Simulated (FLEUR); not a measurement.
## How all numerical settings together moves the magnetism of CrWN2

One start of CrWN2 is run at each rung of all numerical settings together.

Method: PBE with U = 2.8 eV on Cr d (around mean field); all-electron FLAPW, Dirac cores, scalar-relativistic bands, in FLEUR MaX-R8.1.

Report form: the programs' logs are mostly left out.

## 1. The structure

Symmetry: R3m, No. 160, trigonal system. The conventional cell has a = 2.857 Å, b = 2.857 Å, c = 15.989 Å, α = 90.00°, β = 90.00°, γ = 120.00°. Nearest to Cr lie 6 N at 2.11 Å. Nearest to W lie 6 N at 2.13 to 2.14 Å. N has 3 Cr at 2.11 Å and 3 W at 2.14 Å nearest. N has 3 Cr at 2.11 Å and 3 W at 2.13 Å nearest. Farther neighbours and most contacts between anions are not listed.

The cell comes from a database of computed structures and need not be the stable phase.

## 2. Rung 1 (Kmax 2.79 1/bohr, mesh 4×4×4), start ferro +

Kmax, the angular cutoffs and the mesh rise along the ladder, not all at every rung.

inpgen writes inp.xml from crystal.txt; cutoffs, mixing, functional, smearing and local orbitals are then set in the file. The k list default-1 (kpts.xml, not shown) is a Γ-centred 4×4×4 mesh; where the ranks do not divide the number of points, some are split in two of half the weight.

inp.xml reads:

```
<?xml version="1.0" encoding="UTF-8" standalone="no"?>
<fleurInput fleurInputVersion="0.39">
   <comment>
      CrWN2
   </comment>
   <calculationSetup>
      <cutoffs Kmax="2.79" Gmax="8.4" GmaxXC="8.4" numbands="0"/>
      <scfLoop itmax="130" minDistance="0.0001" maxIterBroyd="15" imix="Anderson" alpha="0.05" precondParam="0.0" spinf="2.0" sdNocoIR="T"/>
      <coreElectrons ctail="T" frcor="F" kcrel="0" coretail_lmax="0"/>
      <xcFunctional name="pbe" relativisticCorrections="F"/>
      <magnetism jspins="2"/>
      <soc l_soc="F" theta="0.0" phi="0.0" spav="F"/>
      <expertModes spex="0" secvar="F"/>
      <geometryOptimization l_f="F" forcealpha="1.0" forcemix="BFGS" epsdisp="0.00001" epsforce="0.00001"/>
      <ldaU l_linMix="F" mixParam="0.05" spinf="1.0"/>
   </calculationSetup>
   <cell>
      <bzIntegration valenceElectrons="38.0" mode="hist" fermiSmearingEnergy="0.00183747">
         <kPointListSelection listName="default-1"/>
         <xi:include xmlns:xi="http://www.w3.org/2001/XInclude" href="kpts.xml"> </xi:include>
      </bzIntegration>
      <xi:include xmlns:xi="http://www.w3.org/2001/XInclude" href="sym.xml"> </xi:include>
      <bulkLattice scale="1.0">
         <bravaisMatrix>
            <row-1>    2.6993922388361526     1.5584948357496962    10.0713841180591679</row-1>
            <row-2>   -2.6993922388361526     1.5584948357496962    10.0713841180591679</row-2>
            <row-3>    0.0000000000000000    -3.1169896714993923    10.0713841180591679</row-3>
         </bravaisMatrix>
      </bulkLattice>
   </cell>
   <atomSpecies>
      <species name="Chromium (3.000" element="Cr" atomicNumber="24">
         <mtSphere radius="2.48" gridPoints="819" logIncrement="0.015"/>
         <atomicCutoffs lmax="6" lnonsphr="4"/>
         <electronConfig flipSpins="F">
            <coreConfig>(1s1/2) (2s1/2) (2p1/2) (2p3/2)</coreConfig>
            <valenceConfig>(3s1/2) (3p1/2) (3p3/2) (4s1/2) (3d3/2) (3d5/2)</valenceConfig>
            <stateOccupation state="(4s1/2)" spinUp="0.5" spinDown="0.5"/>
            <stateOccupation state="(3d3/2)" spinUp="1.0" spinDown="1.0"/>
            <stateOccupation state="(3d5/2)" spinUp="3.0" spinDown="0.0"/>
         </electronConfig>
         <energyParameters s="4" p="4" d="3" f="4"/>
         <ldaU l="2" U="2.8" J="0.0" l_amf="T"/>
         <lo type="SCLO" l="0" n="3" eDeriv="0"/>
         <lo type="SCLO" l="1" n="3" eDeriv="0"/>
      </species>
      <species name="Tungsten (W)" element="W" atomicNumber="74">
         <mtSphere radius="2.53" gridPoints="837" logIncrement="0.016"/>
         <atomicCutoffs lmax="6" lnonsphr="4"/>
         <electronConfig flipSpins="F">
            <coreConfig>(1s1/2) (2s1/2) (2p1/2) (2p3/2) (3s1/2) (3p1/2) (3p3/2) (4s1/2) (3d3/2) (3d5/2) (4p1/2) (4p3/2) (4d3/2) (4d5/2) (4f5/2) (4f7/2)</coreConfig>
            <valenceConfig>(5s1/2) (5p1/2) (5p3/2) (6s1/2) (5d3/2) (5d5/2)</valenceConfig>
            <stateOccupation state="(5d3/2)" spinUp="0.800000" spinDown="0.800000"/>
            <stateOccupation state="(5d5/2)" spinUp="1.200000" spinDown="1.200000"/>
         </electronConfig>
         <energyParameters s="6" p="6" d="5" f="5"/>
         <lo type="SCLO" l="0" n="5" eDeriv="0"/>
         <lo type="SCLO" l="1" n="5" eDeriv="0"/>
      </species>
      <species name="Nitrogen (N)" element="N" atomicNumber="7">
         <mtSphere radius="1.4" gridPoints="463" logIncrement="0.022"/>
         <atomicCutoffs lmax="6" lnonsphr="4"/>
         <electronConfig flipSpins="F">
            <coreConfig>(1s1/2)</coreConfig>
            <valenceConfig>(2s1/2) (2p1/2) (2p3/2)</valenceConfig>
            <stateOccupation state="(2p1/2)" spinUp="0.500000" spinDown="0.500000"/>
            <stateOccupation state="(2p3/2)" spinUp="1.000000" spinDown="1.000000"/>
         </electronConfig>
         <energyParameters s="2" p="2" d="3" f="4"/>
      </species>
   </atomSpecies>
   <atomGroups>
      <atomGroup species="Chromium (3.000">
         <relPos label="                   1">-.1679060000 -.1679060000 -.1679060000</relPos>
         <force calculate="T" relaxXYZ="TTT"/>
      </atomGroup>
      <atomGroup species="Tungsten (W)">
         <relPos label="                   2">-.0016120000 -.0016120000 -.0016120000</relPos>
         <force calculate="T" relaxXYZ="TTT"/>
      </atomGroup>
      <atomGroup species="Nitrogen (N)">
         <relPos label="                   3">.4169510000 .4169510000 .4169510000</relPos>
         <force calculate="T" relaxXYZ="TTT"/>
      </atomGroup>
      <atomGroup species="Nitrogen (N)">
         <relPos label="                   4">.2473680000 .2473680000 .2473680000</relPos>
         <force calculate="T" relaxXYZ="TTT"/>
      </atomGroup>
   </atomGroups>
   <output dos="F" band="F" slice="F">
      <bandDOS minEnergy="-.5*Htr" maxEnergy="0.5*Htr" sigma="0.015" storeEVData="T"/>
      <plotting iplot="0" polar="F">
         <plot TwoD="T" vec1="  1.0  0.0  0.0" vec2="  0.0  1.0  0.0" vec3="  0.0  0.0  1.0" zero="  0.0  0.0  0.0" file="plot"/>
      </plotting>
      <moessbauerParams electricFieldGradient="F" isomerShift="F" coreHyperfine="F" valenceHyperfine="F"/>
   </output>
</fleurInput>
```

crystal.txt reads:

```
CrWN2
&input film=F cartesian=F /
1.42845685610  0.82471995040  5.32954695760
-1.42845685610  0.82471995040  5.32954695760
0.00000000000  -1.64943990080  5.32954695760
1.8897261246
1.0 1.0 1.0

4
24 0.83209400000  0.83209400000  0.83209400000 : 3.000
74 0.99838800000  0.99838800000  0.99838800000
7 0.41695100000  0.41695100000  0.41695100000
7 0.24736800000  0.24736800000  0.24736800000

&kpt div1=4 div2=4 div3=4 gamma=T /
```

Started as:

```bash
OMP_NUM_THREADS=1 inpgen -f crystal.txt > inpgen.log  # inp.xml is then edited as shown
OMP_NUM_THREADS=1 mpirun -n 4 fleur_MPI > fleur.log
```

Run time: 19 s. Hardware: 4 MPI ranks of Arm Neoverse V2, shared host; peak memory 0.24 GiB.

Spin moment in the muffin-tin sphere by atom:

```tsv
atom	spin moment in the muffin-tin sphere (μB)
Cr1	2.06
W2	0.00
N3	0.04
N4	0.04
```

Read from the output:

| Item | Value |
| --- | --- |
| free energy | -471460.1883 eV |
| program's band gap on this mesh (in a metal only a level spacing) | 0.006112 eV |
| magnetization | 2.242 μB |
| final state | ferromagnetic |

After 52 cycles the largest moment stands at 2.06 μB.

## 3. Rung 2 (Kmax 3.43 1/bohr, mesh 6×6×6), start ferro +

The k list default-1 (kpts.xml, not shown) is a Γ-centred 6×6×6 mesh.

inp.xml, as its differences from that of step 2:

```diff
@@ -6,3 +6,3 @@
    <calculationSetup>
-      <cutoffs Kmax="2.79" Gmax="8.4" GmaxXC="8.4" numbands="0"/>
+      <cutoffs Kmax="3.43" Gmax="10.3" GmaxXC="10.3" numbands="0"/>
       <scfLoop itmax="130" minDistance="0.0001" maxIterBroyd="15" imix="Anderson" alpha="0.05" precondParam="0.0" spinf="2.0" sdNocoIR="T"/>
@@ -33,3 +33,3 @@
          <mtSphere radius="2.48" gridPoints="819" logIncrement="0.015"/>
-         <atomicCutoffs lmax="6" lnonsphr="4"/>
+         <atomicCutoffs lmax="6" lnonsphr="6"/>
          <electronConfig flipSpins="F">
@@ -48,3 +48,3 @@
          <mtSphere radius="2.53" gridPoints="837" logIncrement="0.016"/>
-         <atomicCutoffs lmax="6" lnonsphr="4"/>
+         <atomicCutoffs lmax="6" lnonsphr="6"/>
          <electronConfig flipSpins="F">
@@ -61,3 +61,3 @@
          <mtSphere radius="1.4" gridPoints="463" logIncrement="0.022"/>
-         <atomicCutoffs lmax="6" lnonsphr="4"/>
+         <atomicCutoffs lmax="6" lnonsphr="6"/>
          <electronConfig flipSpins="F">
```

crystal.txt, as its differences from that of step 2:

```diff
@@ -14,2 +14,2 @@
 
-&kpt div1=4 div2=4 div3=4 gamma=T /
+&kpt div1=6 div2=6 div3=6 gamma=T /
```

The job ended after 27 s (4 MPI ranks; peak memory 0.25 GiB).

Spin moment in the muffin-tin sphere by atom:

```tsv
atom	spin moment in the muffin-tin sphere (μB)
Cr1	2.05
W2	-0.01
N3	0.05
N4	0.05
```

This step gave:

| Quantity | Value |
| --- | --- |
| free energy | -471472.7945 eV |
| program's band gap on this mesh (in a metal only a level spacing) | 0.003342 eV |
| magnetization | 2.210 μB |
| final state | ferromagnetic |

The largest moment moves by -0.02 μB from rung 1, at 1.4 times its CPU time.

## 4. Rung 3 (Kmax 4.29 1/bohr, mesh 8×8×8), start ferro +

The k list default-1 (kpts.xml, not shown) is a Γ-centred 8×8×8 mesh.

inp.xml, as its differences from that of step 3:

```diff
@@ -6,3 +6,3 @@
    <calculationSetup>
-      <cutoffs Kmax="3.43" Gmax="10.3" GmaxXC="10.3" numbands="0"/>
+      <cutoffs Kmax="4.29" Gmax="12.9" GmaxXC="12.9" numbands="0"/>
       <scfLoop itmax="130" minDistance="0.0001" maxIterBroyd="15" imix="Anderson" alpha="0.05" precondParam="0.0" spinf="2.0" sdNocoIR="T"/>
@@ -33,3 +33,3 @@
          <mtSphere radius="2.48" gridPoints="819" logIncrement="0.015"/>
-         <atomicCutoffs lmax="6" lnonsphr="6"/>
+         <atomicCutoffs lmax="8" lnonsphr="6"/>
          <electronConfig flipSpins="F">
@@ -48,3 +48,3 @@
          <mtSphere radius="2.53" gridPoints="837" logIncrement="0.016"/>
-         <atomicCutoffs lmax="6" lnonsphr="6"/>
+         <atomicCutoffs lmax="8" lnonsphr="6"/>
          <electronConfig flipSpins="F">
@@ -61,3 +61,3 @@
          <mtSphere radius="1.4" gridPoints="463" logIncrement="0.022"/>
-         <atomicCutoffs lmax="6" lnonsphr="6"/>
+         <atomicCutoffs lmax="8" lnonsphr="6"/>
          <electronConfig flipSpins="F">
```

crystal.txt, as its differences from that of step 3:

```diff
@@ -14,2 +14,2 @@
 
-&kpt div1=6 div2=6 div3=6 gamma=T /
+&kpt div1=8 div2=8 div3=8 gamma=T /
```

Run time: 1.8 min. Hardware: 4 MPI ranks; peak memory 0.34 GiB.

Numbers from this step:

```
free energy                                                       : -471474.8626 eV
program's band gap on this mesh (in a metal only a level spacing) : 0.004971 eV
magnetization                                                     : 2.139 μB
final state                                                       : ferromagnetic
largest moment                                                    : 2.006 μB
```

The largest moment moves by -0.04 μB from rung 2, at 4.1 times its CPU time.

## 5. Rung 4 (Kmax 4.93 1/bohr, mesh 12×12×12), start ferro +

The k list default-1 (kpts.xml, not shown) is a Γ-centred 12×12×12 mesh.

inp.xml, as its differences from that of step 4:

```diff
@@ -6,3 +6,3 @@
    <calculationSetup>
-      <cutoffs Kmax="4.29" Gmax="12.9" GmaxXC="12.9" numbands="0"/>
+      <cutoffs Kmax="4.93" Gmax="14.8" GmaxXC="14.8" numbands="0"/>
       <scfLoop itmax="130" minDistance="0.0001" maxIterBroyd="15" imix="Anderson" alpha="0.05" precondParam="0.0" spinf="2.0" sdNocoIR="T"/>
@@ -33,3 +33,3 @@
          <mtSphere radius="2.48" gridPoints="819" logIncrement="0.015"/>
-         <atomicCutoffs lmax="8" lnonsphr="6"/>
+         <atomicCutoffs lmax="10" lnonsphr="8"/>
          <electronConfig flipSpins="F">
@@ -48,3 +48,3 @@
          <mtSphere radius="2.53" gridPoints="837" logIncrement="0.016"/>
-         <atomicCutoffs lmax="8" lnonsphr="6"/>
+         <atomicCutoffs lmax="10" lnonsphr="8"/>
          <electronConfig flipSpins="F">
@@ -61,3 +61,3 @@
          <mtSphere radius="1.4" gridPoints="463" logIncrement="0.022"/>
-         <atomicCutoffs lmax="8" lnonsphr="6"/>
+         <atomicCutoffs lmax="10" lnonsphr="8"/>
          <electronConfig flipSpins="F">
```

crystal.txt, as its differences from that of step 4:

```diff
@@ -14,2 +14,2 @@
 
-&kpt div1=8 div2=8 div3=8 gamma=T /
+&kpt div1=12 div2=12 div3=12 gamma=T /
```

It took 12 min on 4 MPI ranks; peak memory 0.51 GiB; 49 min of CPU time.

This step gave:

```yaml
free_energy: -471475.1650 eV
program_s_band_gap_on_this_mesh_in_a_metal_only_a_level_spacing: 0.003001 eV
magnetization: 2.144 μB
final_state: ferromagnetic
largest_moment: 2.008 μB
```

The largest moment is that of rung 3, at 6.7 times its CPU time.

## 6. Side by side

Ladder, by row:

```tsv
rung	Kmax (1/bohr)	mesh	lmax, lnonsphr	state from the first start	moment, first (μB)	CPU time (s), all starts
1	2.79	4x4x4	6, 4	ferromagnetic	2.062	74.39
2	3.43	6x6x6	6, 6	ferromagnetic	2.047	107.2
3	4.29	8x8x8	8, 6	ferromagnetic	2.006	436.9
4	4.93	12x12x12	10, 8	ferromagnetic	2.008	2940
```

## 7. What came out

```
range of the moment in the table, first start             : 2.01 to 2.06 μB
range of CPU time                                         : 74 s to 49 min
first rung from which all stay within 0.03 μB of the last : 3
```

What this shows: From rung 3 on the result stays within 0.0025 μB of the last rung, inside the margin of 0.03 μB set for it, at 15 % of the last rung's cost. Only the parallel order fits this cell, so the ladder says nothing of other orders.

[Logs and program files are shortened in this print: banners, set-up blocks, solver, clock and traceback lines can be left out without a mark of their own.]

[Logs are printed without paths, hosts, clocks, repeated set-up lines and the standing remarks that a program may print on its own settings, such as how far it seeks lower states.]

[Hosts, paths, dates, database ids (printed as entryN), source tags and the programs' standing remarks are cut or masked in the printed files.]

[Where a cell is said to come from a database of computed structures, the database is the Materials Project.]
